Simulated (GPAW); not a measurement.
# Dielectric function and optical constants of BaO

Wanted: where BaO starts to absorb, how strongly, and its refractive index. The cell comes from an older database entry, whose edges can differ from later determinations, mostly by under a per cent.

Program: GPAW 26.7.0. Level of theory: DFT, LDA, plane-wave PAW (GPAW data sets), scalar-relativistic, RPA, optical limit. Results are calculated unless marked as measured.

This is a report of a sequence of runs, with most program output left out.

The database entry behind the starting cell differs from later determinations by our own check (about 0.7 % short), so it need not match the best structure at ambient conditions.

## 1. Starting point

The structure is cubic, space group Fm-3m (No. 225). Conventional cell: a = 5.500 Å, b = 5.500 Å, c = 5.500 Å, α = 90.00°, β = 90.00°, γ = 90.00°. Nearest to Ba lie 6 O at 2.75 Å. Nearest to O lie 6 Ba at 2.75 Å. Farther neighbours and most contacts between anions are not listed.

Structure file:

```cif
data_structure
_symmetry_space_group_name_H-M 'Fm-3m'
_symmetry_Int_Tables_number 225
_cell_length_a 5.5000
_cell_length_b 5.5000
_cell_length_c 5.5000
_cell_angle_alpha 90.000
_cell_angle_beta 90.000
_cell_angle_gamma 90.000
_cell_volume 166.38
loop_
_atom_site_label
_atom_site_type_symbol
_atom_site_symmetry_multiplicity
_atom_site_Wyckoff_symbol
_atom_site_fract_x
_atom_site_fract_y
_atom_site_fract_z
_atom_site_occupancy
Ba1 Ba 4 a 0.00000 0.00000 0.00000 1
O1 O 4 b 0.50000 0.00000 0.00000 1
```

## 2. Ground state

First the ground state: is it a metal or has it a gap?

This step: DFT, LDA, plane-wave PAW (GPAW data sets), scalar-relativistic, ground state (GPAW 26.7.0).

gs.py reads:

```python
from ase import Atoms
from ase.dft.bandgap import bandgap
from gpaw import GPAW, PW, FermiDirac

atoms = Atoms(['Ba', 'O'],
              cell=[[0.000000000000, 2.750000000000, 2.750000000000],
                    [2.750000000000, 0.000000000000, 2.750000000000],
                    [2.750000000000, 2.750000000000, 0.000000000000]],
              scaled_positions=[[0.000000000000, 0.000000000000, 0.000000000000],
                                [0.500000000000, 0.500000000000, 0.500000000000]],
              pbc=[True, True, True])
atoms.calc = GPAW(mode=PW(500), xc='LDA', kpts={'size': (7, 7, 7), 'gamma': True},
                  occupations=FermiDirac(0.05), maxiter=150, txt='gs.txt')
print('energy (eV)', atoms.get_potential_energy())
print('Fermi level (eV)', atoms.calc.get_fermi_level())
print('valence electrons', atoms.calc.get_number_of_electrons())
print('gap (eV)', bandgap(atoms.calc, output=None)[0])
print('direct gap (eV)', bandgap(atoms.calc, direct=True, output=None)[0])
atoms.calc.write('gs.gpw')
```

Started as:

```
$ OMP_NUM_THREADS=1 python gs.py
```

Run time: 5 s. Hardware: 1 thread of Arm Neoverse V2, shared host; peak memory 0.13 GiB.

Numbers from this step:

| Property | Result |
| --- | --- |
| energy | -12.91 eV |
| Fermi energy | 7.924 eV |
| gap on the k-mesh | 1.931 eV |
| direct gap on the mesh | 2.100 eV |
| electrons | 16 |

There is a gap, 1.93 eV on this mesh (points off the mesh can give less), so no carriers' term is needed.

## 3. Bands for the response

The response needs many more empty bands than the density does.

This step: DFT, LDA, plane-wave PAW (GPAW data sets), scalar-relativistic, bands at fixed density (GPAW 26.7.0).

nscf.py reads:

```python
from ase.dft.bandgap import bandgap
from gpaw import GPAW, FermiDirac

calc = GPAW('gs.gpw').fixed_density(kpts={'size': (16, 16, 16), 'gamma': True}, nbands=36, convergence={'bands': 30},
                                    occupations=FermiDirac(0.001), txt='nscf.txt')
print('gap (eV)', bandgap(calc, output=None)[0])
print('direct gap (eV)', bandgap(calc, direct=True, output=None)[0])
print('top band over the Fermi level (eV)', min(calc.get_eigenvalues(kpt=k)[29] for k in range(len(calc.get_ibz_k_points()))) - calc.get_fermi_level())
calc.write('full.gpw', mode='all')
```

Started as:

```
$ OMP_NUM_THREADS=1 python nscf.py
```

Elapsed: 1.7 min, on 1 thread; peak memory 0.26 GiB.

This step gave:

- gap on the k-mesh: 1.777 eV
- direct gap on the mesh: 1.777 eV

## 4. Dielectric function, RPA

Local fields let the induced charge screen the field inside the cell, which as a rule lowers ε, most along directions where the density is uneven.

This step: DFT, LDA, plane-wave PAW (GPAW data sets), scalar-relativistic, RPA, optical limit (GPAW 26.7.0).

df.py reads:

```python
from gpaw.response.df import DielectricFunction

df = DielectricFunction('full.gpw', frequencies={'type': 'nonlinear', 'domega0': 0.03, 'omega2': 8},
                        ecut=80,
                        eta=0.1,
                        nbands=30,
                        txt='df.txt')
for direction in ['x']:
    df.get_dielectric_function(xc='RPA', direction=direction, filename=f'df_{direction}.csv')
```

Started as:

```
$ OMP_NUM_THREADS=1 python df.py
```

Elapsed: 15 s, on 1 thread; peak memory 0.32 GiB.

Numbers from this step:

- electronic dielectric constant ε∞, mean over x, y and z (by symmetry where fewer were run): 4.185
- main peak of Im epsilon, first axis: 7.700 eV

The Im ε, E ∥ x has structure finer than the step of the table below, so its rows give means over 0.5 eV, whole bins alone (the curve runs from 0 to 25.0 eV). Peaks (eV: height): 6.44: 4.55, 7.73: 6.00, 21.75: 2.96.

Values under the direct gap are tails of Lorentzian lines. The Im ε, E ∥ x by photon energy; means over each step:

| photon energy (eV) | Im ε, E ∥ x |
| --- | --- |
| 0.5 | 0.0102 |
| 1.0 | 0.0240 |
| 1.5 | 0.0551 |
| 2.0 | 0.338 |
| 2.5 | 0.811 |
| 3.0 | 0.896 |
| 3.5 | 0.957 |
| 4.0 | 1.21 |
| 4.5 | 1.63 |
| 5.0 | 2.02 |
| 5.5 | 2.48 |
| 6.0 | 3.32 |
| 6.5 | 4.31 |
| 7.0 | 3.97 |
| 7.5 | 5.26 |
| 8.0 | 5.25 |
| 8.5 | 4.03 |
| 9.0 | 3.63 |
| 9.5 | 3.01 |
| 10.0 | 2.15 |
| 10.5 | 1.43 |
| 11.0 | 0.962 |
| 11.5 | 0.847 |
| 12.0 | 1.37 |
| 12.5 | 1.29 |
| 13.0 | 1.35 |
| 13.5 | 1.36 |
| 14.0 | 1.21 |
| 14.5 | 1.29 |
| 15.0 | 1.52 |
| 15.5 | 1.59 |
| 16.0 | 1.37 |
| 16.5 | 1.44 |
| 17.0 | 1.48 |
| 17.5 | 1.27 |
| 18.0 | 1.22 |
| 18.5 | 1.35 |
| 19.0 | 1.51 |
| 19.5 | 1.42 |
| 20.0 | 1.36 |
| 20.5 | 1.37 |
| 21.0 | 1.71 |
| 21.5 | 2.46 |
| 22.0 | 2.63 |
| 22.5 | 1.87 |
| 23.0 | 1.36 |
| 23.5 | 1.17 |
| 24.0 | 0.978 |
| 24.5 | 0.762 |

The Re ε, E ∥ x by photon energy:

photon energy (eV), Re ε, E ∥ x and a bar from the least value:
```
        0       4.18 ########################
        1       4.29 #########################
        2       4.88 ############################
        3       4.61 ###########################
        4       4.98 #############################
        5       4.94 ############################
        6       5.24 ##############################
        7       3.52 #####################
        8       0.78 #######
        9       0.55 #####
       10      -0.48 
       11       0.33 ####
       12       1.40 ##########
       13       1.14 ########
       14       1.14 #########
       15       1.27 #########
       16       1.10 ########
       17       0.91 #######
       18       1.13 ########
       19       1.06 ########
       20       1.00 ########
       21       1.36 ##########
       22      -0.07 ##
       23      -0.28 #
       24      -0.22 #
```

The loss function −Im 1/ε at q → 0, E ∥ x has structure finer than the step of the table below, so its rows give means over 1 eV, whole bins alone (the curve runs from 0 to 25.0 eV). Peaks (eV: height): 11.0: 0.983, 17.3: 0.541.

Values under the direct gap are tails of Lorentzian lines. Loss function −Im 1/ε at q → 0, E ∥ x against energy loss; means over each step:

energy loss (eV), loss function −Im 1/ε at q → 0, E ∥ x and a bar:
```
        1       0.00 
        2       0.02 
        3       0.04 #
        4       0.05 #
        5       0.07 ##
        6       0.09 ###
        7       0.13 ####
        8       0.19 ######
        9       0.27 ########
       10       0.48 ###############
       11       0.78 ########################
       12       0.41 #############
       13       0.43 #############
       14       0.42 #############
       15       0.38 ###########
       16       0.45 ##############
       17       0.48 ###############
       18       0.46 ##############
       19       0.45 ##############
       20       0.47 ##############
       21       0.36 ###########
       22       0.38 ############
       23       0.69 #####################
       24       0.98 ##############################
```

Refractive index n and extinction k against photon energy:

| photon energy (eV) | n | k |
| --- | --- | --- |
| 0 | 2.05 | 0 |
| 1 | 2.07 | 0.00568 |
| 2 | 2.21 | 0.0668 |
| 3 | 2.16 | 0.204 |
| 4 | 2.25 | 0.259 |
| 5 | 2.27 | 0.470 |
| 6 | 2.38 | 0.659 |
| 7 | 2.08 | 0.900 |
| 8 | 1.77 | 1.54 |
| 9 | 1.46 | 1.25 |
| 10 | 0.937 | 1.16 |
| 11 | 0.804 | 0.562 |
| 12 | 1.30 | 0.538 |
| 13 | 1.20 | 0.557 |
| 14 | 1.18 | 0.505 |
| 15 | 1.27 | 0.593 |
| 16 | 1.19 | 0.565 |
| 17 | 1.16 | 0.653 |
| 18 | 1.18 | 0.511 |
| 19 | 1.21 | 0.634 |
| 20 | 1.16 | 0.589 |
| 21 | 1.33 | 0.640 |
| 22 | 1.13 | 1.16 |
| 23 | 0.748 | 0.917 |
| 24 | 0.630 | 0.783 |

The reflectivity at normal incidence, E ∥ x has structure finer than the step of the table below, so its rows give means over 1 eV, whole bins alone (the curve runs from 0 to 25.0 eV). Peaks (eV: height): 6.4: 22.5, 8.0: 29.6, 9.6: 28.7, 12.2: 8.74, 15.5: 9.60, 22.6: 29.2.

Table of reflectivity at normal incidence, E ∥ x by photon energy; means over each step:

photon energy (eV), reflectivity at normal incidence, E ∥ x (%) and a bar from the least value:
```
        1       12.2 #########
        2       13.8 ###########
        3       13.8 ###########
        4       15.1 #############
        5       16.7 ###############
        6       20.0 ####################
        7       21.1 #####################
        8       27.1 ##############################
        9       25.0 ###########################
       10       24.8 ###########################
       11       10.4 ######
       12        6.2 
       13        6.7 #
       14        6.1 
       15        7.8 ##
       16        7.7 ##
       17        8.0 ###
       18        6.4 
       19        7.9 ###
       20        7.3 ##
       21        9.2 ####
       22       22.1 #######################
       23       24.8 ###########################
       24       23.7 #########################
```

Optical constants at common wavelengths, from n + ik = √ε:

```csv
wavelength (nm),n,k,R (%),1/α
1064,2.08,0.007,12.3,12 µm
800,2.12,0.013,12.9,4.8 µm
633,2.20,0.054,14.1,927 nm
450,2.13,0.216,13.5,166 nm
405,2.17,0.215,14.0,150 nm
248,2.27,0.470,16.8,42 nm
193,2.32,0.966,22.4,16 nm
```

Below the direct gap, k and the depth come from the tails of the Lorentzian lines, not from transitions.

Rows near the edge hang on the gap, which this functional as a rule makes too small, and phonon-assisted absorption is left out.

## 5. Summary of results

```
electronic dielectric constant ε∞, mean over x, y and z (by symmetry where fewer were run) (RPA) : 4.18
main peak of Im epsilon, first axis                                                              : 7.70 eV
```

In words: At this level (LDA, RPA) BaO has ε∞ = 4.18 and n = 2.06 at 1550 nm, and Im ε peaks at 7.7 eV. On the mesh the gap is 1.78 eV and the least direct gap 1.78 eV. Local fields change the static value along x from 4.60 to 4.18 (-9 %). Distinct maxima of Im ε, read by a parabola through the highest points, lie at 6.46 eV (4.6), 7.70 eV (6.0), 8.68 eV (4.1) and 9.08 eV (3.8). Excitons and phonon-assisted transitions are missing; LDA gaps are as a rule too small, which pulls the onset down and ε∞ up. Spin-orbit coupling is left out although heavy atoms are present. The sum runs over mesh points, so small or evenly spaced maxima can still be ripples of the mesh. In this version of GPAW the matrix elements of the optical limit are incomplete, which can lower ε − 1 by up to a tenth where first-row anions or d states rule, and shift it by more in d metals.

[Machine, clock and banner lines and Python warnings are left out of the logs.]

[Logs are printed without paths, hosts, clocks, repeated set-up lines and the standing remarks that a program may print on its own settings, such as how far it seeks lower states.]

[Hosts, paths, dates, database ids (printed as entryN), source tags and the programs' standing remarks are cut or masked in the printed files.]
